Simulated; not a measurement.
An input for the program (BiSI (Pnma)):

```yaml
crystal:
  lattice:
    - [8.46, 0.0, 0.0]
    - [0.0, 4.14, 0.0]
    - [0.0, 0.0, 10.15]
  atoms:
    - { symbol: Bi, position: [0.1320060438, 0.25, 0.8749176334] }
    - { symbol: Bi, position: [0.8679939562, 0.75, 0.1250823666] }
    - { symbol: Bi, position: [0.6320060438, 0.25, 0.6250823666] }
    - { symbol: Bi, position: [0.3679939562, 0.75, 0.3749176334] }
    - { symbol: S, position: [0.8388815595, 0.25, 0.9515667406] }
    - { symbol: S, position: [0.1611184405, 0.75, 0.0484332594] }
    - { symbol: S, position: [0.3388815595, 0.25, 0.5484332594] }
    - { symbol: S, position: [0.6611184405, 0.75, 0.4515667406] }
    - { symbol: I, position: [0.5138404641, 0.25, 0.16973539] }
    - { symbol: I, position: [0.4861595359, 0.75, 0.83026461] }
    - { symbol: I, position: [1.0138404641, 0.25, 0.33026461] }
    - { symbol: I, position: [-0.0138404641, 0.75, 0.66973539] }
kpoints:
  mp_grid: { grid: [4, 6, 2] }
hamiltonian:
  xc: lda
scf:
  occupations: { method: fixed }
dielectric: {}
```

The database entry behind the starting cell differs from later determinations by our own check (about 0.6 % short), so it need not match the best structure at ambient conditions.

```sh
dft run input.yaml --threads 3 --pin off --max-ram 92160MiB --backend cuda --events-out ev --progress --plain --runs-dir out --devices 1 --max-vram 13GiB
```

Q: Estimate wall time and host memory on 1 × NVIDIA H100 80GB HBM3 (shared by 6 runs) with 3 threads of AMD EPYC 7R13 (Zen 3), shared host.

It took 2 min; on shared hardware allow 60 s to 4 min. Peak host memory was 9.9 GiB.

[Paths, hosts, dates, memory and timing lines, banners, echoed tables and standing remarks are left out of the program output.]

[Logs are printed without paths, hosts, clocks, repeated set-up lines and the standing remarks that a program may print on its own settings, such as how far it seeks lower states.]

[Runs of the session that timed out or met a known fault of the program may be left out.]

[Cells called generated may have been cut or substituted from an entry of the Crystallography Open Database or the Materials Project.]

[Hosts, paths, dates, database ids (printed as entryN), source tags and the programs' standing remarks are cut or masked in the printed files.]
